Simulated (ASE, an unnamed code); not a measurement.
## Random rock-salt alloy of YSe and YTe (64 atoms) in motion

Wanted: a short trajectory of random rock-salt alloy of YSe and YTe (64 atoms) with its pair distributions.

Main program and level: unnamed code; Kohn-Sham DFT, PBE, PAW (set soft_2), plane waves.

## 1. The starting structure

The cell holds 64 atoms: 32 Y, 27 Te and 5 Se. Cell: a = 12.042 Å, b = 12.042 Å, c = 12.042 Å, α = 90.0°, β = 90.0°, γ = 90.0°. It derives from YSe (rock-salt) and YTe, repeated 2×2×2. Rock-salt YSe, 2 x 2 x 2 conventional cells, 27 of 32 Se sites given to Te at random (x = 0.844), lattice by Vegard's rule (a = 6.021 Å); every coordinate displaced by a Gaussian of 0.07 Å.

What the set-up can't give: The host structure and its lattice constant were typed by rule, without a check against the phase diagram. Only the Γ point is sampled, in a cell whose shortest periodic width is 12 Å. No spin–orbit coupling is included, so levels derived from the heavy atoms are approximate.

## 2. Dynamics started at 300 K

A Nosé–Hoover thermostat steers the temperature while disturbing the dynamics little. The time step is 2.0 fs.

input.yaml reads:

```yaml
crystal:
  lattice:
    - [12.0422, 0.0, 0.0]
    - [0.0, 12.0422, 0.0]
    - [0.0, 0.0, 12.0422]
  atoms:
    - { symbol: "Y", position: [0.00649, 0.00479, 0.00892] }
    - { symbol: Te, position: [0.26109, 0.00187, 0.99098] }
    - { symbol: "Y", position: [0.0041, 0.24659, 0.24958] }
    - { symbol: Se, position: [0.25306, 0.2574, 0.26147] }
    [... 54 atom lines left out ...]
    - { symbol: "Y", position: [0.48772, 0.75889, 0.74419] }
    - { symbol: Te, position: [0.751, 0.75773, 0.75565] }
    - { symbol: "Y", position: [0.75295, 0.50479, 0.7424] }
    - { symbol: Te, position: [0.50799, 0.5039, 0.7479] }
    - { symbol: "Y", position: [0.75969, 0.75253, 0.49402] }
    - { symbol: Te, position: [0.50096, 0.74942, 0.49654] }
kpoints:
  mp_grid: { grid: [1, 1, 1] }
hamiltonian:
  xc: pbe
scf:
  occupations: { method: fermi_dirac, width: 0.025 }
output:
  forces: true
md:
  timestep: 2.0
  n_steps: 52
  ensemble: nvt_nose_hoover
  temperature: 300
  initial_velocities: maxwell_boltzmann
  seed: 3463
```

Command:

```
$ dft run input.yaml --threads 4 --pin off --max-ram 8192MiB --backend cpu --events-out ev --progress --plain --runs-dir out
```

It took 14 min on 4 threads of Arm Neoverse V2, shared host; peak memory 2.8 GiB.

The program notes that it switched symmetry off.

Rows from the run:

```csv
time (fs),T (K),potential (meV/atom),conserved (meV/atom)
0.0,300,0.0,0.00
6.0,319,-2.4,0.00
14.0,361,-7.8,-0.01
20.0,397,-12.5,-0.02
28.0,440,-18.4,-0.02
34.0,462,-21.6,-0.02
42.0,471,-23.9,-0.02
48.0,464,-24.2,-0.02
56.0,443,-23.2,-0.02
62.0,423,-22.1,-0.01
70.0,400,-21.2,-0.01
76.0,390,-21.2,-0.01
84.0,387,-22.5,-0.01
90.0,392,-24.2,-0.02
98.0,402,-26.9,-0.02
104.0,410,-28.8,-0.02
```

Mean square displacement from the first frame to the last: Y 0.090 Å², Te 0.047 Å², Se 0.042 Å².

Table of mean square displacement by time lag:

```csv
time lag (fs),Se (Å²),Te (Å²),Y (Å²)
2.0,5.1e-5,2.9e-5,4.8e-5
4.0,2.0e-4,1.2e-4,1.9e-4
6.0,4.5e-4,2.6e-4,4.4e-4
8.0,7.9e-4,4.6e-4,7.8e-4
10.0,0.00122,7.3e-4,0.00122
12.0,0.00173,0.00105,0.00176
14.0,0.00232,0.00142,0.00239
16.0,0.00298,0.00186,0.00313
18.0,0.00371,0.00235,0.00397
20.0,0.00449,0.00290,0.00490
22.0,0.00533,0.00351,0.00593
24.0,0.00622,0.00417,0.00705
26.0,0.00715,0.00488,0.00827
28.0,0.00811,0.00565,0.00958
30.0,0.00910,0.00646,0.0110
32.0,0.0101,0.00733,0.0125
34.0,0.0112,0.00824,0.0140
36.0,0.0122,0.00919,0.0157
38.0,0.0133,0.0102,0.0174
40.0,0.0143,0.0112,0.0193
42.0,0.0154,0.0123,0.0211
44.0,0.0164,0.0134,0.0231
46.0,0.0174,0.0145,0.0251
48.0,0.0185,0.0157,0.0272
52.0,0.0205,0.0181,0.0315
```

Over the second half of 104 fs the temperature averages 407 K, falling from about 439 to 403 K (means over the first and last quarter of that half). The conserved energy stays within 0.02 meV/atom. From first frame to last Y has the largest mean square displacement, 0.090 Å² at the end; the farthest move is 0.63 Å. The mean temperature of 407 K lies well off the 300 K of the input, so the thermostat hasn't yet brought the run to equilibrium. The run spans 0.10 ps, too short for its means to be equilibrium values.

## 3. Local order late in the run

The g(r) is a mean over the second half; what follows it is taken at the last frame.

Density 6.36 g/cm³, 27.29 Å³ an atom.

Mean of 15 frames. g(r), total and by pair (bins of 0.2 Å):

```csv
r (Å),total,Y-Y,Y-Te,Y-Se,Te-Te,Te-Se,Se-Se
2.60,0.05,0.00,0.00,0.66,0.00,0.00,0.00
2.80,1.15,0.00,1.13,8.60,0.00,0.00,0.00
3.00,4.54,0.00,9.79,5.26,0.00,0.00,0.00
3.20,1.37,0.00,3.04,1.07,0.00,0.00,0.00
3.40,0.08,0.00,0.18,0.00,0.00,0.00,0.00
3.60,0.03,0.14,0.00,0.00,0.00,0.00,0.00
3.80,0.12,0.48,0.00,0.00,0.00,0.00,0.00
4.00,0.95,2.09,0.00,0.00,1.40,2.19,5.52
4.20,3.39,6.16,0.00,0.00,7.37,7.78,4.57
4.40,2.32,4.34,0.00,0.00,5.37,4.01,2.88
4.60,0.36,1.13,0.00,0.03,0.15,0.80,0.00
4.80,0.06,0.09,0.06,0.18,0.00,0.03,0.00
5.00,0.70,0.00,1.38,1.54,0.00,0.00,0.00
5.20,1.59,0.00,3.27,2.69,0.00,0.00,0.00
5.40,0.83,0.04,1.59,1.87,0.00,0.00,0.00
5.60,0.09,0.15,0.10,0.10,0.00,0.00,0.00
5.80,0.22,0.47,0.00,0.00,0.34,0.56,0.98
6.00,1.13,2.08,0.00,0.00,2.54,2.30,1.03
6.20,0.37,0.65,0.04,0.13,0.70,0.78,1.06
6.40,0.41,0.15,0.72,0.85,0.00,0.05,0.00
6.60,2.07,0.06,4.08,4.21,0.00,0.00,0.00
6.80,2.56,0.06,5.21,4.53,0.00,0.00,0.00
7.00,0.82,0.38,1.33,1.62,0.07,0.38,0.00
7.20,1.37,2.52,0.12,0.16,2.54,3.06,3.82
7.40,2.42,4.54,0.01,0.01,5.44,4.41,3.43
7.60,0.86,1.87,0.00,0.00,1.49,1.86,0.44
7.80,0.06,0.20,0.00,0.00,0.00,0.13,0.56
```

Bonds by pair of elements; cutoffs follow the first minimum of g(r), held within bounds set by covalent radii, and pairs that aren't listed don't count as bonded:

```csv
pair A-B,cutoff (Å),bonds,mean length (Å),spread (Å),shortest (Å),B about A,A about B
Y-Te,3.84,162,3.05,0.116,2.83,5.06,6
Y-Se,3.63,30,2.86,0.121,2.63,0.938,6
```

How many atoms have how many bonded neighbours:

```csv
element,mean,6
Se,6,5
Te,6,27
Y,6,32
```

Bond angles, per cent of each kind in bins of 5°:

```csv
angle (°),Y-Te-Y,Te-Y-Te,Se-Y-Te,Y-Se-Y,Se-Y-Se
70–75,0.5,0.3,0.0,0.0,0.0
75–80,2.0,1.2,0.0,4.0,0.0
80–85,9.1,12.6,4.6,8.0,0.0
85–90,28.9,34.1,20.0,26.7,10.0
90–95,28.1,27.1,34.6,29.3,30.0
95–100,9.4,4.7,14.6,10.7,30.0
100–105,2.0,0.0,6.2,1.3,0.0
105–110,0.0,0.0,0.0,0.0,10.0
110–115,0.0,0.0,0.0,0.0,0.0
115–120,0.0,0.0,0.0,0.0,0.0
120–125,0.0,0.0,0.0,0.0,0.0
125–130,0.0,0.0,0.0,0.0,0.0
130–135,0.0,0.0,0.0,0.0,0.0
135–140,0.0,0.0,0.0,0.0,0.0
140–145,0.0,0.0,0.0,0.0,0.0
145–150,0.0,0.0,0.0,0.0,0.0
150–155,0.0,0.0,0.0,0.0,0.0
155–160,0.0,0.0,0.8,0.0,0.0
160–165,0.0,0.9,1.5,0.0,0.0
165–170,4.4,4.7,2.3,8.0,0.0
170–175,6.7,8.8,8.5,9.3,20.0
175–180,8.9,5.6,6.9,2.7,0.0
```

Bond angles (no mean is given where the spread exceeds 20°):

```csv
angle,count,mean (°),spread (°)
Y-Te-Y,405,-,-
Te-Y-Te,340,-,-
Se-Y-Te,130,-,-
Y-Se-Y,75,-,-
Se-Y-Se,10,-,-
```

For some of the pairs, g(r) has its first main peak near 4.23 Å (Y-Y), 3.02 Å (Y-Te), 2.85 Å (Y-Se), 4.28 Å (Te-Te) and 4.17 Å (Te-Se). Counting bonds as in the table, all Se atoms have 6, all Te atoms have 6 and all Y atoms have 6 bonded neighbours.

## 4. Single point at the last frame

The last frame is solved once more, with the analyses that the dynamics left out.

input.yaml reads:

```yaml
crystal:
  lattice:
    - [12.0422, 0.0, 0.0]
    - [0.0, 12.0422, 0.0]
    - [0.0, 0.0, 12.0422]
  atoms:
    - { symbol: "Y", position: [0.00508, 0.98561, 0.99792] }
    - { symbol: Te, position: [0.24897, 0.99389, 0.00964] }
    - { symbol: "Y", position: [0.99461, 0.24049, 0.24168] }
    - { symbol: Se, position: [0.23206, 0.25219, 0.251] }
    [... 54 atom lines left out ...]
    - { symbol: "Y", position: [0.50778, 0.75051, 0.7401] }
    - { symbol: Te, position: [0.74949, 0.7587, 0.74939] }
    - { symbol: "Y", position: [0.74346, 0.50953, 0.77201] }
    - { symbol: Te, position: [0.49346, 0.5047, 0.75534] }
    - { symbol: "Y", position: [0.75283, 0.73855, 0.49894] }
    - { symbol: Te, position: [0.50606, 0.74654, 0.49086] }
kpoints:
  mp_grid: { grid: [1, 1, 1] }
hamiltonian:
  xc: pbe
scf:
  occupations: { method: fermi_dirac, width: 0.025 }
output:
  forces: true
  stress: true
  populations: intrinsic
  dos:
    method: { smearing: { sigma: 0.15 } }
    de: 0.1
    projected: { site_lists: { Se: [Se], Te: [Te], "Y": ["Y"] } }
  eigenvalues: true
  write_density: true
  write_potential: true
  volumetric_format: npy
  elf: true
```

Elapsed: 47 s, on 4 threads; peak memory 2.7 GiB; 3.1 min of CPU time.

Read from the output:

```
free energy                             : -339045.1409 eV
free energy per atom                    : -5297.5803 eV/atom
SCF cycles                              : 11
pressure                                : 4.331 GPa
r.m.s. force component                  : 0.4795 eV/Å
longest force                           : 1.77 eV/Å
Fermi energy                            : 12.93 eV
levels partly filled by over 2 per cent : 3
```

Length of the force by element:

```csv
element,coordination,atoms,mean length of the force (eV/Å),spread,least,most
Se,all,5,0.792,0.353,0.284,1.16
Te,all,27,0.824,0.353,0.230,1.77
Y,all,32,0.696,0.316,0.199,1.50
```

Intrinsic-atomic-orbital charges by element:

```csv
element,coordination,atoms,mean charge (e),spread,least,most
Se,all,5,-0.229,0.0306,-0.273,-0.183
Te,all,27,-0.126,0.0476,-0.237,-0.0181
Y,all,32,0.142,0.0388,0.0622,0.207
```

Density of states as counts of states in windows of 1 eV (from the Fermi level), total and the larger projections:

```csv
from (eV),to (eV),total,Y d,Te p,Se p,Y s,Te s
-14,-13,11.2,1.0,0.1,0.0,2.3,7.6
-13,-12,42.8,5.0,0.2,0.0,2.4,34.4
-12,-8,0.0,0.0,0.0,0.0,0.0,0.0
-8,-7,0.4,0.1,0.2,0.0,0.1,0.0
-7,-6,26.7,5.4,12.1,4.3,4.5,0.3
-6,-5,53.3,9.5,28.7,10.4,3.1,0.4
-5,-4,70.2,20.7,42.3,5.4,0.6,0.1
-4,-3,35.4,3.9,28.9,1.6,0.1,0.0
-3,-2,12.0,5.9,5.5,0.3,0.0,0.0
-2,-1,12.0,11.3,0.1,0.0,0.0,0.0
-1,0,14.2,12.4,0.7,0.2,0.1,0.0
0,1,83.7,65.9,5.4,1.0,3.4,1.0
```

Between -26 and -14 eV lie 202 more states.

The stored curve holds about 480 of the 864 electrons; the rest, give or take the few that broadening carries across the Fermi level, lie in deeper levels below its range.

The levels nearest the highest filled one (over half full), pooled over k-points and spins:

```csv
level less the highest filled one (eV),occupation
-0.601,2
-0.558,2
-0.207,2
-0.160,2.00
-0.0859,1.97
0,1.29
0.0405,0.532
0.0747,0.168
0.123,0.026
0.14,0.013
0.173,0.004
0.253,0
```

Mean intrinsic-atomic-orbital charges: Se -0.23, Te -0.13, Y +0.14 e. Charges this small depend on the projection, at times even in sign. Within 0.4 eV of the Fermi level the largest share is Y d (88 % of the projected weight).

## 5. Summary of results

```
mean temperature, second half                                : 406.7 K
temperature swing, second half                               : 19.63 K
slope of the conserved energy against time, by least squares : -0.0678 meV/atom/ps
free energy per atom                                         : -5297.5803 eV/atom
density                                                      : 6.357 g/cm³
pressure                                                     : 4.331 GPa
r.m.s. force component                                       : 0.4795 eV/Å
wall time of the 2 DFT runs                                  : 15 min
```

**Reading.** Over the second half of 104 fs the temperature averages 407 K, falling from about 439 to 403 K (means over the first and last quarter of that half). The conserved energy stays within 0.02 meV/atom. The mean temperature of 407 K lies well off the 300 K of the input, so the thermostat hasn't yet brought the run to equilibrium. The run spans 0.10 ps, too short for its means to be equilibrium values. Counting bonds as in the table, all Se atoms have 6, all Te atoms have 6 and all Y atoms have 6 bonded neighbours. Counting bands leaves a spacing of only 0.040 eV (at Γ alone), which the smearing bridges: 3 levels are partly filled by over 2 %, so a gap, if any, is small at this level.

**Limits.** The pressure of 4.3 GPa is that of one thermal frame at a volume set beforehand, without the kinetic term.

[Logs are printed without paths, hosts, clocks, repeated set-up lines and the standing remarks that a program may print on its own settings, such as how far it seeks lower states.]

[Hosts, paths, dates, database ids (printed as entryN), source tags and the programs' standing remarks are cut or masked in the printed files.]
